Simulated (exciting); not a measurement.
# ZrO2: the O K edge from the Bethe–Salpeter equation, part 3 of 3

Aim: the O K absorption edge of ZrO2 with the electron–hole interaction treated explicitly, and what each term of the kernel does.

exciting sodium; X-ray absorption, core-level Bethe-Salpeter equation, exchange and statically screened direct term, Tamm-Dancoff, all-electron LAPW+lo PBE.

So far. Step 5 (Independent particles): Maxima (height): 1.1 eV (0.54), 4.7 eV (0.80), 13.0 eV (0.53), 16.3 eV (0.41) and 21.8 eV (0.38); 1 lower ones aren't listed. The spectrum differs from the singlet run by 67 % r.m.s. Moving the earlier curve by +1.8 eV leaves 31 %. The highest maximum lies at 4.7 eV (0.80), against 2.0 eV (1.00). Step 6 (Exchange alone): Maxima (height): 1.1 eV (0.52), 4.7 eV (0.79), 13.0 eV (0.53), 16.3 eV (0.42) and 21.8 eV (0.39); 1 lower ones aren't listed.

## Step 8: Shipped basis

Changed against the first singlet run: added local orbitals (Ha) from 0.9 to none.

input.xml

```
<input>
  <title>ZrO2</title>
  <structure speciespath="." autormt="false" epslat="1.0e-5">
    <crystal>
      <basevect>6.7956441155 0.0000000000 0.0000000000</basevect>
      <basevect>0.0000000000 6.7956441155 0.0000000000</basevect>
      <basevect>0.0000000000 0.0000000000 9.7831121454</basevect>
    </crystal>
    <species speciesfile="Zr.xml" rmt="2.213">
      <atom coord="0.5000000000 0.5000000000 0.5000000000"/>
      <atom coord="0.0000000000 0.0000000000 0.0000000000"/>
    </species>
    <species speciesfile="O.xml" rmt="1.604">
      <atom coord="0.5000000000 0.0000000000 0.7970000000"/>
      <atom coord="0.5000000000 0.0000000000 0.2970000000"/>
      <atom coord="0.0000000000 0.5000000000 0.7030000000"/>
      <atom coord="0.0000000000 0.5000000000 0.2030000000"/>
    </species>
  </structure>
  <groundstate do="skip" xctype="GGA_PBE" ngridk="4 4 3" rgkmax="7" gmaxvr="14" nempty="8" swidth="0.001" maxscl="100" epsengy="1e-5"/>
  <xs xstype="BSE" ngridk="4 4 3" ngridq="4 4 3" vkloff="0.097 0.273 0.493" rgkmax="7" nempty="39" gqmax="3" lmaxapwwf="5" lmaxemat="2" broad="0.01654" tevout="true">
    <energywindow intv="18.216 19.833" points="439"/>
    <screening screentype="full" nempty="60"/>
    <BSE xas="true" xasspecies="2" xasatom="1" xasedge="K" bsetype="singlet" nstlxas="1 35"/>
    <qpointset>
      <qpoint>0 0 0</qpoint>
    </qpointset>
    <plan>
      <doonly task="xsgeneigvec"/>
      <doonly task="writepmatxs"/>
      <doonly task="scrgeneigvec"/>
      <doonly task="scrwritepmat"/>
      <doonly task="screen"/>
      <doonly task="scrcoulint"/>
      <doonly task="exccoulint"/>
    </plan>
  </xs>
</input>
```

On the command line:

```
$ OMP_NUM_THREADS=1 mpirun -n 2 exciting
```

Numbers of over 12 decimals in the logs are rounded to 6 here.

The program printed:

```text
| EXCITING SODIUM started for task xsgeneigvec ( 301)                          =
One-shot GS runs for BSE calculations
One-shot GS runs for k+qmt/2 grids
Info(xsgeneigvec): Generating eigenvectors for Q-point      1
Info(xsgeneigvec): Generation of eigenvectors finished
| EXCITING SODIUM started for task writepmatxs ( 320)                          =
Info(writepmatxs): Momentum matrix elements finished
| EXCITING SODIUM started for task scrgeneigvec ( 401)                         =
One-shot GS runs for BSE calculations
One-shot GS runs for k+qmt/2 grids
Info(xsgeneigvec): Generating eigenvectors for Q-point      1
Using screening GS parameters.
Info(xsgeneigvec): Generation of eigenvectors finished
| EXCITING SODIUM started for task scrwritepmat ( 420)                         =
Info(writepmatxs): Momentum matrix elements finished
Info(scrwritepmat): Momentum matrix elements for screening finished
| EXCITING SODIUM started for task screen ( 430)                               =
Info(screenlauncher): Calculating screening for unshifted q-grid.
Info(screenlauncher): Number of q points:      12
Info(screenlauncher): lowest (partially)  unoccupied state:     25
Info(screenlauncher): highest (partially) occupied state  :     24
Info(screenlauncher): number of occupied states considered:   24
Info(screenlauncher): number of unoccupied states considered:   61
Info(screenlauncher): Starting loop over q-points
Info(screenlauncher): Screening for unshifted q-grid finished
Info(screenlauncher): Screening finished
| EXCITING SODIUM started for task scrcoulint ( 440)                           =
Info(scrcoulintlauncher): Setting up screened Coulomb interaction matrix W.
Info(scrcoulintlauncher): Using momentum transfer vectors from list :   1 to  1
Info(scrcoulintlauncher): Calculating screened Coulomb interaction matrix W
Info(scrcoulintlauncher): Momentum transfer list index: iqmt=  1
Info(scrcoulintlauncher): Momentum transfer: vqmtl=   0.000   0.000   0.000
Info(scrcoulintlauncher): Calculating RR block of W
Info(scrcoulint): Inspecting occupations...
Info(setranges_modxs): Number of non-reduced k-points:       48
Info(setranges_modxs): Number of states considered:       64
Info(setranges_modxs): Number of (partially) occupied states:        2
Info(setranges_modxs): Highest (partially) occupied states:       24
Info(setranges_modxs): Number of (partially) unoccupied states:       40
Info(setranges_modxs): Lowest (partially) unoccupied states:       25
Info(scrcoulint): Selecting transitions...
Info(select_transitions): Inspecting transitions in the  band interval:
  lowest occupied state:   1
  highest occupied state:   2
  lowest unoccupied state:  25
  highest unoccupied state:  59
  Opening gap with a scissor of:      0.000/H      0.000/eV
Info(select_transitions): Number of participating transitions:    3360
Info(scrcoulint): Size of file SCCLI will be about     0.085866 GB
Info(scrcoulint): Using q-grid
Info(scrcoulint): Number of reduced q-points:     12
Info(scrcoulint): Number of non-reduced q-points:     48
```

Elapsed: 16 min, on 2 MPI ranks of Arm Neoverse V2, shared host.

The run was cut off at its time limit.

## Step 9: From independent particles to the full kernel

```
  level  curve passes 0.15 (eV)  highest maximum (eV)  its height
     IP                     0.1                   4.7        0.80
    RPA                     0.2                   4.7        0.79
singlet                    -1.7                   2.0        1.00
```

```
E (eV)    IP   RPA  singlet
  -4.0  0.01  0.01     0.03
  -3.0  0.02  0.02     0.05
  -2.0  0.03  0.02     0.12
  -1.0  0.04  0.04     0.57
   0.0  0.13  0.12     0.59
   1.0  0.53  0.50     0.40
   2.0  0.23  0.22     0.99
   3.0  0.38  0.36     0.77
   4.0  0.70  0.67     0.43
   5.0  0.74  0.75     0.31
   6.0  0.42  0.43     0.26
   7.0  0.31  0.31     0.19
   8.0  0.23  0.23     0.16
   9.0  0.14  0.14     0.39
  10.0  0.29  0.29     0.37
  11.0  0.36  0.36     0.33
  12.0  0.35  0.35     0.44
  13.0  0.53  0.53     0.27
  14.0  0.36  0.37     0.24
  15.0  0.30  0.31     0.29
  16.0  0.39  0.40     0.23
  17.0  0.30  0.31     0.16
  18.0  0.21  0.22     0.17
  19.0  0.21  0.22     0.22
  20.0  0.27  0.27     0.28
  21.0  0.37  0.37     0.26
  22.0  0.38  0.39     0.20
```

## Step 10: Results

| Quantity | Value |
| --- | --- |
| absorber and edge | O K, atom 3 |
| surroundings | 2 Zr at 2.08 Å and 2 Zr at 2.37 Å (distorted tetrahedral, site symmetry 2mm) |
| first bright state | -0.64 eV from the Kohn–Sham onset, on this mesh |
| highest maximum | 2.0 eV |
| cost of the BSE run | 28 min on 2 MPI ranks of Arm Neoverse V2, shared host; the last task ran on as many threads |

In words: Is a core exciton bound? Yes on this mesh: the first bright state (over 5 % of the brightest) lies at -0.64 eV from the Kohn–Sham onset and at -0.79 eV from the lowest bare transition of its own mesh. Changing the half width (eV) from 0.45 to 1.35 alters the spectrum by 28 % r.m.s. Exchange alone changes the independent-particle spectrum by 3 % r.m.s. Binding energies aren't converged on 48 k points, and fine structure above the first lines is partly noise of the mesh. The kernel cutoff is low for a compact core orbital, so the effect of exchange is a lower bound. The zero comes from the unshifted 4×4×3 ground-state mesh; it is exact only where the band minimum lies on that mesh. The Kohn–Sham onset, 508 eV, is no photon energy: the scale needs a rigid shift. No quasiparticle correction widens the gap or stretches the bands. Vibrations and energy-dependent lifetimes are left out. The structure is a published determination, not relaxed.

[Banner, clock and machine lines of the logs are left out without a mark of their own.]

[Logs are printed without paths, hosts, clocks, repeated set-up lines and the standing remarks that a program may print on its own settings, such as how far it seeks lower states.]

[Hosts, paths, dates, database ids (printed as entryN), source tags and the programs' standing remarks are cut or masked in the printed files.]
